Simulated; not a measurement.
# Charge state −1 of F_i (4-fold void) in ScF3 (Pm-3m), part 2 of 2

Aim: the structure, spin and electronic states of F_i (4-fold void) in ScF3 (Pm-3m) with charge −1. The model is a cell of 48 host atoms with 1 F put in.

Plane-wave PAW DFT, PBEsol; relaxation and single points of a defect supercell at fixed charge in a uniform background.

So far: The starting structure; Geometry, PBEsol.

## (3) Single point on the relaxed structure

Level of this step: plane-wave PAW DFT, PBEsol; single point of a charged defect supercell on the structure relaxed with PBEsol.

The relaxed structure is kept and the sampling changed to a 2×2×2 shifted mesh. This run also reports how far each state near the gap is spread.

The sampling is now a 2×2×2 shifted mesh.

Input file qm1.point/input.yaml:

```yaml
crystal:
  checkpoint: "../qm1.relax.run"
  host: checkpoint
total_charge: -1
basis:
  ecutwfc: 420
  xc_grid: 2
hamiltonian:
  xc: pbesol
kpoints:
  mp_grid: { grid: [2, 2, 2], shift: [0.5, 0.5, 0.5] }
scf:
  occupations: { method: fermi_dirac, width: 0.01 }
  max_iter: 100
output:
  forces: true
  eigenvalues: true
  charged_corrections:
    epsilon: 2.25
    static_epsilon: 8.33
    defect_position: [0.250965, 0.749035, 0.374517]
  eigenstates: { localisation: true }
  populations: true
  band_densities: [{ bands: [v1, v1] }, { bands: [c1, c1] }]
  write_density: true
  write_potential: true
  volumetric_format: npy
checkpoint:
  read: "../qm1.relax.run"
  write: "../qm1.point.run"
  compress: false
  write_wavefunctions: false
  write_every: 100000
```

On the command line:

```console
$ dft run input.yaml --threads 4 --pin off --max-ram 6594MiB --backend cpu --events-out ev --progress --plain --runs-dir out
```

Numbers of over 12 decimals in the logs are rounded to 6 here.

The program printed:

```text
[...]
crystal.checkpoint: the structure is that of <dir>, a `relax` run, at its step 16: its result, under pbesol at a charge of -1 e; 49 atoms read, 0 with a starting moment; crystal.structure_sha256 for this input is
[...]
Crystal: 49 atoms, lattice volume = 779.863 Å³
Basis set: ecut = 420 eV, 15171 PW (Γ), exchange–correlation on 128×128×160 points (8 copies of the dense FFT grid, shifted against one another)
Bands: 245, of which v1, the nominal top of the filled ones, is band 196 counted from 1 (195 counted from 0)
Symmetry: 1 space group operations
[...]
k-points: 4 of 8 (time reversal used)
[...]
SCF iter   1: F=—  HF=-55038.483731 eV  |F-HF|=—  |Δ(HF+E_count)|=         —  Δρ=4.30e-4  dr2=1.14e-3  ethr=1.65e-7  ⟨swp⟩=4.0  Hψ=5856  notcnv=0
eigensolver tolerance schedule calibrated: the retry pair's looser diagonalisation under-reported the residual by θ = 0.43 (0.10/decade); [...]
[...]
SCF iter   2: F=—  HF=-55038.483462 eV  |F-HF|=—  |Δ(HF+E_count)|=   2.68e-4  Δρ=1.96e-4  dr2=8.80e-5  ethr=1.65e-7  ⟨swp⟩=2.0  Hψ=1752  notcnv=0
[...]
SCF iter   6: F=-55038.484445 eV  HF=-55038.484445 eV  |F-HF|=1.99e-8  |Δ(HF+E_count)|=   3.13e-8  Δρ=1.53e-6  dr2=2.44e-8  ethr=2.48e-11  ⟨swp⟩=7.0  Hψ=5292  notcnv=0
SCF 1 converged in 6 iterations: F = -55038.484445 eV  dr2 = 2.44e-8
[...]
SCF converged after 6 iterations
Free energy (F): -55038.484445 eV
[...]
Internal energy: -55038.484445 eV  (E = F + TS)
E sigma→0 (E₀):  -55038.484445 eV
Fermi energy:    3.257563 eV
[...]
--- Forces (eV/Å), atoms counted from 1 ---
  atom   1  Sc    -0.00601415    -0.01772171    -0.00175068
  atom   2  Sc    -0.02338743    -0.00245203     0.00376131
  atom   3  Sc     0.02046147    -0.00959375    -0.01247050
  [... 1 atom left out ...]
  atom   5  Sc    -0.02219656     0.00906985     0.01171189
  atom   6  Sc     0.02303328     0.00099513    -0.00324144
  [... 2 atoms left out ...]
  atom   9  F     -0.00731326    -0.00287789    -0.00006699
  [... 1 atom left out ...]
  atom  11  F     -0.00304319     0.00112964     0.00330300
  [... 8 atoms left out ...]
  atom  20  F      0.00036398     0.00832252    -0.00432211
  atom  21  F     -0.01264073    -0.00177257    -0.00440268
  [... 3 atoms left out ...]
  atom  25  Sc     0.02162743     0.00901779     0.00189024
  [... 16 atoms left out ...]
  atom  42  F     -0.00001619    -0.00341932    -0.00355756
  [... 6 atoms left out ...]
  atom  49  F     -0.00069927    -0.00880036     0.00484537
  max |Σ_I F_I| component: 7.55e-7 eV/Å
--- Charged-cell corrections in eV (Makov–Payne, q = -1.000 e, ε = 2.250 of the electrons, 8.330 with the ions) ---
[...]
E_corr1          = +0.980760  (monopole, q²α_M/2εL)
  F Makov-Payne    = n/a  (the rows are of the electrons' constant alone; dft place-levels tells what screens the charge)
[...]
--- Band table (eV) ---
[...]
[... further k-points left out ...]
--- Löwdin populations: 49 sites ---
  site symbol       q [e]
     0     Sc      9.5791
     1     Sc      9.5783
     2     Sc      9.5811
  [... 1 atom left out ...]
     4     Sc      9.5811
     5     Sc      9.5783
  [... 2 atoms left out ...]
     8      F      7.4527
  [... 1 atom left out ...]
    10      F      7.4544
  [... 8 atoms left out ...]
    19      F      7.4723
    20      F      7.4786
  [... 3 atoms left out ...]
    24     Sc      9.5787
  [... 16 atoms left out ...]
    41      F      7.4575
  [... 6 atoms left out ...]
    48      F      7.4723
  spilling = 0.002323 (of n_electrons = 392.000000)
--- Band densities, each state counted as filled ---
  window                                       electrons  max residual (eV)  cut levels
  bands: [v1, v1]                               2.000000             3.5e-9           0
  bands: [c1, c1]                               2.000000             1.0e-4           0
```

It took 36 s on 4 threads of Arm Neoverse V2, shared host; peak memory 3.5 GiB; 2.3 min of CPU time.

In the SCF lines HF is the Harris–Foulkes energy and dr2 the Hartree energy of the density residual, in eV; the loop may stop once dr2 is under the threshold and the program's other checks hold. Hψ counts applications of the Hamiltonian.

Under PBEsol at a 2×2×2 shifted mesh the largest force component on this structure is 0.02 eV/Å.

From eigenstates.tsv, first k-point; energies on the run's zero. The participation number counts the atoms that a state is spread over, of 49; bands count from 0.

| spin | band | energy (eV) | occupation | participation | largest share on | share |
| --- | --- | --- | --- | --- | --- | --- |
| both | 190 | -0.232 | 2.00 | 12.9 | F24 | 0.14 |
| both | 191 | -0.096 | 2.00 | 6.9 | F24 | 0.25 |
| both | 192 | -0.058 | 2.00 | 10.0 | F23 | 0.19 |
| both | 193 | 0.065 | 2.00 | 11.8 | F23 | 0.14 |
| both | 194 | 0.281 | 2.00 | 4.2 | F20 | 0.34 |
| both | 195 | 0.387 | 2.00 | 2.5 | F20 | 0.45 |
| both | 196 | 6.122 | 0.00 | 13.9 | Sc27 | 0.13 |
| both | 197 | 6.137 | 0.00 | 17.4 | Sc29 | 0.09 |
| both | 198 | 6.143 | 0.00 | 11.2 | Sc27 | 0.15 |
| both | 199 | 6.194 | 0.00 | 16.5 | Sc27 | 0.09 |
| both | 200 | 6.326 | 0.00 | 14.5 | Sc25 | 0.11 |

Under PBEsol at the first k-point of a 2×2×2 shifted mesh, the highest filled state is spread over 2 of 49 atoms, and the lowest empty one, 5.73 eV above it, is spread over 14 of 49 atoms.

Löwdin populations of the atoms near the centre, and their excess over far atoms of the same element, which can also hold differences between inequivalent host sites (the log counts sites from 0):

| atom | distance from the centre (Å) | electrons | excess |
| --- | --- | --- | --- |
| F49 | 1.53 | 7.472 | 0.008 |
| F9 | 2.03 | 7.453 | -0.012 |
| F21 | 2.06 | 7.479 | 0.014 |
| F11 | 2.09 | 7.454 | -0.010 |
| Sc5 | 2.60 | 9.581 | 0.001 |
| Sc3 | 2.61 | 9.581 | 0.001 |
| Sc25 | 2.81 | 9.579 | -0.002 |
| F20 | 2.84 | 7.472 | 0.008 |

Smooth density of the highest filled band in the ab plane at fractional z = 0.375, through the centre, with atoms of Sc and F within 0.45 Å of it.

Values in units of 1e-1 Å⁻³, 13 rows by 16 columns, each cell a mean:
```
0.0 0.0 0.0 0.0 0.0 0.0 0.0 0.0 0.0 0.0 0.0 0.0 0.0 0.0 0.0 0.0
0.0 0.0 0.0 0.0 0.0 0.0 0.0 0.0 0.0 0.0 0.0 0.0 0.0 0.0 0.0 0.0
0.0 0.0 0.0 0.0 0.0 0.0 0.0 0.0 0.0 0.0 0.0 0.0 0.1 0.0 0.0 0.0
0.0 0.0 0.0 0.0 0.0 0.0 0.0 0.0 0.0 0.0 0.0 0.0 0.1 0.0 0.0 0.0
0.1 0.0 0.0 0.0 0.0 0.0 0.0 0.0 0.1 0.0 0.0 0.0 0.0 0.0 0.0 0.1
0.0 0.0 0.1 0.2 0.1 0.0 0.0 0.0 0.0 0.0 0.0 0.0 0.0 0.0 0.0 0.0
0.0 0.0 0.1 0.7 0.5 0.1 0.0 0.0 0.0 0.0 0.0 0.0 0.0 0.0 0.0 0.0
0.0 0.0 0.3 4.4 5.2 0.3 0.0 0.0 0.0 0.0 0.0 0.0 0.0 0.0 0.0 0.0
0.0 0.0 0.1 0.6 1.3 0.4 0.0 0.0 0.1 0.0 0.0 0.0 0.0 0.0 0.0 0.0
0.0 0.0 0.0 0.0 0.1 0.1 0.0 0.0 0.0 0.0 0.0 0.0 0.0 0.0 0.0 0.0
0.0 0.0 0.0 0.0 0.0 0.0 0.0 0.0 0.0 0.0 0.0 0.0 0.0 0.0 0.0 0.0
0.0 0.0 0.0 0.0 0.0 0.0 0.0 0.0 0.0 0.0 0.0 0.0 0.0 0.0 0.0 0.0
0.0 0.0 0.0 0.0 0.0 0.0 0.0 0.0 0.0 0.0 0.0 0.0 0.0 0.0 0.0 0.0
```
Columns run along a (9.0 Å), rows up along b (9.0 Å). Atoms in or near the plane, at fractional coordinates: Sc at (0.52, 0.83), F at (0.51, 0.66), F at (0.00, 0.17), F at (0.25, 0.45), F at (0.76, 0.75).

Smooth density of the lowest empty band in the ab plane at fractional z = 0.375, through the centre, with atoms of Sc and F within 0.45 Å of it.

Ten steps, logarithmic in the rise over the least value, from '0' (0.00 × 1e-2 Å⁻³) to '9' (3.78 × 1e-2 Å⁻³), each cell a mean:
```
0233310123553221100000001
0122210124676453200000000
0001100024699786310000000
1100000013589997410000011
0210000002467797312310111
1121000000133266312520123
3232100000001034311420135
5664200000011012200121135
5675310000011100000000124
4454310000000000000000013
3212100011000000000000011
1110000011101100000000000
0000001001101110000000000
0000000001110110000000000
0000000000121011000000000
0000000000012110000000000
0000000000000000000000000
0000000000000000000000000
0000000000000000000000000
0000000000000000000000000
0111000000000000000000111
0232100000000000000001122
1344210001110000000000122
1344310012321000000000112
```
Columns run along a (9.0 Å), rows up along b (9.0 Å). Atoms in or near the plane, at fractional coordinates: Sc at (0.52, 0.83), F at (0.51, 0.66), F at (0.00, 0.17), F at (0.25, 0.45), F at (0.76, 0.75).

Valence density in the ab plane at fractional z = 0.375, through the centre, with atoms of Sc and F within 0.45 Å of it. It is the smooth field of the valence electrons, not physical close to the nuclei.

Ten steps, logarithmic in the rise over the least value, from '0' (0 e/Å³) to '9' (11 e/Å³), each cell a mean:
```
1100122321112110000000011
3210012321234421000000123
5420001221257752111100135
6531000111147874344421135
5531000000136775468852124
4331000001234554369984223
5421000001355432247985335
7641100001368741124564236
7762100001268852001222135
6653110000135642000000013
3332222100112321000000001
1112455311111110000000001
0012577521122110000000000
0001478631234421000000000
0000246531246652000000000
0000012321136763100000000
0000000100024663100000010
1000000000001332100000233
4200000000000111000001356
7420000000000000000001368
7531000000000000000000257
5421000000000000000000124
3221000000000000000000012
1110112110011100000000001
```
Columns run along a (9.0 Å), rows up along b (9.0 Å). Atoms in or near the plane, at fractional coordinates: Sc at (0.52, 0.83), F at (0.51, 0.66), F at (0.00, 0.17), F at (0.25, 0.45), F at (0.76, 0.75).

## (4) One more run at this charge

The first relaxation is repeated from another random start, with a change in its input.

Input file qm1.try0/input.yaml:

```yaml
crystal:
  lattice:
    - [-2.84294526, 4.92412568, 6.96355379]
    - [5.68589051, 5.0e-08, 6.96355382]
    - [2.84294526, 4.92412563, -4.0e-08]
  atoms:
    - { symbol: Sc, position: [0.0, 0.0, 0.0] }
    - { symbol: Sc, position: [0.0, 0.33333333, 0.33333333] }
    - { symbol: Sc, position: [0.0, 0.66666667, 0.66666667] }
    - { symbol: Sc, position: [0.5, 0.16666667, 0.16666667] }
    - { symbol: Sc, position: [0.5, 0.5, 0.5] }
    - { symbol: Sc, position: [0.5, 0.83333333, 0.83333333] }
    - { symbol: F, position: [1.13e-06, 0.16666553, 0.1666678] }
    - { symbol: F, position: [1.13e-06, 0.49999887, 0.50000113] }
    - { symbol: F, position: [1.13e-06, 0.8333322, 0.83333447] }
    - { symbol: F, position: [0.50000113, 0.3333322, 0.33333447] }
    - { symbol: F, position: [0.50000113, 0.66666553, 0.6666678] }
    - { symbol: F, position: [0.50000113, 0.99999887, 1.13e-06] }
    - { symbol: F, position: [0.49999887, 1.13e-06, 0.50000113] }
    - { symbol: F, position: [0.49999887, 0.33333447, 0.83333447] }
    - { symbol: F, position: [0.49999887, 0.6666678, 0.1666678] }
    - { symbol: F, position: [0.99999887, 0.1666678, 0.6666678] }
    - { symbol: F, position: [0.99999887, 0.50000113, 1.13e-06] }
    - { symbol: F, position: [0.99999887, 0.83333447, 0.33333447] }
    - { symbol: F, position: [0.25, 0.25, 0.24999773] }
    - { symbol: F, position: [0.25, 0.58333333, 0.58333107] }
    - { symbol: F, position: [0.25, 0.91666667, 0.9166644] }
    - { symbol: F, position: [0.75, 0.08333333, 0.08333107] }
    - { symbol: F, position: [0.75, 0.41666667, 0.4166644] }
    - { symbol: F, position: [0.75, 0.75, 0.74999773] }
  supercell: [1, 1, 2]
  defects:
    - { interstitial: { symbol: F, position: [0.250965, 0.749035, 0.374517] } }
total_charge: -1
basis:
  ecutwfc: 420
  xc_grid: 2
hamiltonian:
  xc: pbesol
kpoints:
  mp_grid: { grid: [1, 1, 1] }
scf:
  occupations: { method: fixed }
  max_iter: 100
output:
  forces: true
  charged_corrections:
    epsilon: 2.25
    static_epsilon: 8.33
    defect_position: [0.250965, 0.749035, 0.374517]
relax:
  f_tol: 0.02
  max_steps: 40
  random_displacement: { amplitude: 0.15, seed: 3654 }
```

The program printed:

```text
[...]
Crystal: 49 atoms, lattice volume = 779.863 Å³
Basis set: ecut = 420 eV, 15171 PW (Γ), exchange–correlation on 128×128×160 points (8 copies of the dense FFT grid, shifted against one another)
Bands: 245, of which v1, the nominal top of the filled ones, is band 196 counted from 1 (195 counted from 0)
Symmetry: 1 space group operations
k-points: 1
[...]
SCF iter   1: F=—  HF=-55027.913453 eV  |F-HF|=—  |Δ(HF+E_count)|=         —  Δρ=2.75e-2  dr2=5.11e0  ethr=1.77e-3  ⟨swp⟩=3.0  Hψ=754  notcnv=0  defer=43
[...]
SCF iter  31: F=-55026.213270 eV  HF=-55026.213272 eV  |F-HF|=1.44e-6  |Δ(HF+E_count)|=   5.70e-7  Δρ=1.10e-5  dr2=1.66e-6  ethr=2.55e-9  ⟨swp⟩=2.0  Hψ=457  notcnv=0
SCF 1 converged in 31 iterations: F = -55026.213270 eV  dr2 = 1.66e-6
[...]
relax step   1: F+E_penalty+E_count = -55026.21327037 eV  Δ(F+E_penalty+E_count) = +0.000e0 eV  max|allowed force component| = 6.119e0 eV/Å  Δτ_max = 0.0000 Å  (31 SCF iters, dr2 threshold 1.00e-5 eV, accepted)
[...]
relax step   2: F+E_penalty+E_count = -55031.99432504 eV  Δ(F+E_penalty+E_count) = -5.781e0 eV  max|allowed force component| = 3.695e0 eV/Å  Δτ_max = 0.1947 Å  (7 SCF iters, dr2 threshold 1.00e-4 eV, accepted)
[...]
relax step   5: F+E_penalty+E_count = -55037.76235855 eV  Δ(F+E_penalty+E_count) = -6.185e-1 eV  max|allowed force component| = 5.213e-1 eV/Å  Δτ_max = 0.1995 Å  (6 SCF iters, dr2 threshold 8.68e-5 eV, accepted)
[...]
relax step  10: F+E_penalty+E_count = -55038.25288052 eV  Δ(F+E_penalty+E_count) = -8.222e-3 eV  max|allowed force component| = 2.130e-1 eV/Å  Δτ_max = 0.1992 Å  (8 SCF iters, dr2 threshold 5.11e-7 eV, accepted)
[...]
relax step  14: F+E_penalty+E_count = -55038.27933619 eV  Δ(F+E_penalty+E_count) = -2.720e-4 eV  max|allowed force component| = 1.131e-2 eV/Å  Δτ_max = 0.0043 Å  (5 SCF iters, accepted)
NSCF: frozen V_eff on 1 k-points
[...]
SCF converged after 5 iterations
Free energy (F): -55038.279336 eV
[...]
Internal energy: -55038.279336 eV  (E = F + TS)
E sigma→0 (E₀):  -55038.279336 eV
Fermi energy:    0.472544 eV
[...]
--- Forces (eV/Å), atoms counted from 1 ---
  atom   1  Sc    -0.00132714     0.00145755    -0.00104841
  atom   2  Sc     0.00366294     0.00277424    -0.00174149
  atom   3  Sc     0.00333523     0.00331002     0.00078963
  [... 1 atom left out ...]
  atom   5  Sc     0.01079780     0.00659853     0.00262010
  atom   6  Sc    -0.00232504    -0.00230087    -0.00738444
  [... 2 atoms left out ...]
  atom   9  F     -0.00158982    -0.00144429    -0.00165238
  [... 1 atom left out ...]
  atom  11  F     -0.00286117     0.00261752     0.00113772
  [... 3 atoms left out ...]
  atom  15  F     -0.00246175    -0.00946667     0.00490664
  [... 4 atoms left out ...]
  atom  20  F      0.00311697    -0.00472157    -0.00630516
  atom  21  F      0.00527366    -0.00093589    -0.00108956
  [... 3 atoms left out ...]
  atom  25  Sc    -0.00427090     0.00216589    -0.00073722
  [... 23 atoms left out ...]
  atom  49  F      0.00133476    -0.00301437     0.00034986
  max |Σ_I F_I| component: 4.61e-5 eV/Å
--- Charged-cell corrections in eV (Makov–Payne, q = -1.000 e, ε = 8.330) ---
[...]
E_corr1          = +0.264911  (monopole, q²α_M/2εL)
[...]
--- Band table (eV) ---
[...]
--- Relaxed structure (14 steps of the walk, 14 accepted, 0 SCFs on fresh bases) ---
  F+E_penalty+E_count = -55038.27933619 eV   max|allowed force component| = 1.131e-2 eV/Å
  atoms:
    - { symbol: Sc, position: [-0.004688, 0.001956, 0.001798] }
    - { symbol: Sc, position: [-0.009689, 0.336495, 0.168976] }
    - { symbol: Sc, position: [-0.004282, 0.667870, 0.334573] }
    [... 1 atom left out ...]
    - { symbol: Sc, position: [0.493811, 0.525842, 0.263789] }
    - { symbol: Sc, position: [0.497629, 0.809897, 0.405335] }
    [... 2 atoms left out ...]
    - { symbol: F, position: [0.007655, 0.829646, 0.417501] }
    [... 1 atom left out ...]
    - { symbol: F, position: [0.609051, 0.570428, 0.374065] }
    [... 3 atoms left out ...]
    - { symbol: F, position: [0.506038, 0.663519, 0.081028] }
    [... 4 atoms left out ...]
    - { symbol: F, position: [0.243059, 0.566078, 0.294712] }
    - { symbol: F, position: [0.245830, 0.925349, 0.473044] }
    [... 3 atoms left out ...]
    - { symbol: Sc, position: [0.001100, -0.000746, 0.500182] }
    [... 23 atoms left out ...]
    - { symbol: F, position: [0.382331, 0.765313, 0.295111] }
```

Wall time 48 s (4 threads); peak memory 0.89 GiB.

The change under test: another random start. Keys that steer the run, such as step limits, occupations and the start, can differ too, as the input shows.

Step by step:

| step | energy less that of the first step (eV) | largest force component (eV/Å) |
| --- | --- | --- |
| 1 | 0.0000 | 6.1188 |
| 2 | -5.7811 | 3.6952 |
| 3 | -9.4689 | 1.7564 |
| 4 | -10.9306 | 0.7194 |
| 5 | -11.5491 | 0.5213 |
| 6 | -11.7783 | 0.3173 |
| 7 | -11.9429 | 0.2495 |
| 8 | -12.0155 | 0.0441 |
| 9 | -12.0314 | 0.0904 |
| 10 | -12.0396 | 0.2130 |
| 11 | -12.0628 | 0.0518 |
| 12 | -12.0657 | 0.0054 |
| 13 | -12.0658 | 0.0388 |
| 14 | -12.0661 | 0.0113 |

The atoms that moved most (Å, from the sites as typed, ahead of the random displacement, the mean shift of all atoms taken out):

| atom | dx | dy | dz | length |
| --- | --- | --- | --- | --- |
| F49 | -0.730 | -0.143 | 1.026 | 1.267 |
| F11 | -0.623 | 0.930 | 0.087 | 1.123 |
| Sc5 | 0.246 | 0.097 | 0.135 | 0.297 |
| Sc6 | -0.188 | -0.131 | -0.182 | 0.293 |
| F23 | -0.090 | -0.150 | -0.077 | 0.191 |
| F21 | 0.147 | 0.116 | 0.029 | 0.190 |
| F20 | -0.058 | -0.012 | -0.171 | 0.181 |
| F24 | 0.116 | -0.021 | 0.123 | 0.171 |

With the change (another random start) the relaxation ends 0.042 eV above the first.

From the caveats of place-levels on the PBEsol run of this state at a 2×2×2 shifted mesh, each cut to its opening words:

- charge −1: how wide its charge is, is not read beside other atoms or cores, and a band state would take no correction
- charge −1: its alignment with the host at atomic sites is doubtful: a part of the defect, F at [0.2491, 0.4518, 0.3381], stands 2.84 Å off the defect's place or the [...]
- charge −1: its displacements don't fall off away from the defect: farther atoms stand 0.064 Å off the host's places

The relaxation ends 246 meV an atom lower than the displaced start, with a largest force component of 0.011 eV/Å.

## (5) Outcome

| Item | Value |
| --- | --- |
| charge | −1 |
| total moment | none, the run has no spin polarisation |
| energy gained in the first finished relaxation of this state as set up | 6.17 eV, from the start as set up |
| largest displacement from the places given at the start | 1.53 Å |
| neighbours of F49 | Sc 2.06, Sc 2.07, F 2.31, F 2.56, F 2.57, F 2.60, F 2.64 Å |
| correction by place-levels, image charge and alignment (PBEsol) | 0.02 eV |
| highest filled state at the first k-point | spread over 2 of 49 atoms |
| lowest empty state at the first k-point | 5.73 eV above it, spread over 14 of 49 atoms |

**Reading.** At charge −1 the cell relaxes by 6.17 eV from its start (a figure that depends in part on that start) in its first finished relaxation; after the last one (PBEsol) atoms stand up to 1.53 Å from the places given at the start; at the first k-point the highest filled state is spread over 2 of 49 atoms and the lowest empty one lies 5.73 eV above it. place-levels (PBEsol) holds charge −1 at 0 μB, and puts (0/−1) at 1.07 eV above the valence top, with a gap of 6.26 eV. The energy fell by 6.169 eV from the randomly displaced start; against the sites as typed, F49 ends farthest off, by 1.53 Å, once the mean shift is taken out. F49 ends 1.53 Å from where it was put, so the defect's name tells the start alone. With the change (another random start) the relaxation ends 0.042 eV above the first. Limits: the images are only 9.0 Å apart; PBEsol makes the gap too small and tends to spread out bound carriers.

[Logs are printed without paths, hosts, clocks, repeated set-up lines and the standing remarks that a program may print on its own settings, such as how far it seeks lower states.]

[Hosts, paths, dates, database ids (printed as entryN), source tags and the programs' standing remarks are cut or masked in the printed files.]

[A defect's name tells the site on which it was built; relaxed atoms can leave that site.]

[For some hosts the program warned that the k-mesh of the response run may be too coarse for force constants and the static dielectric constant; such warnings are not shown here.]
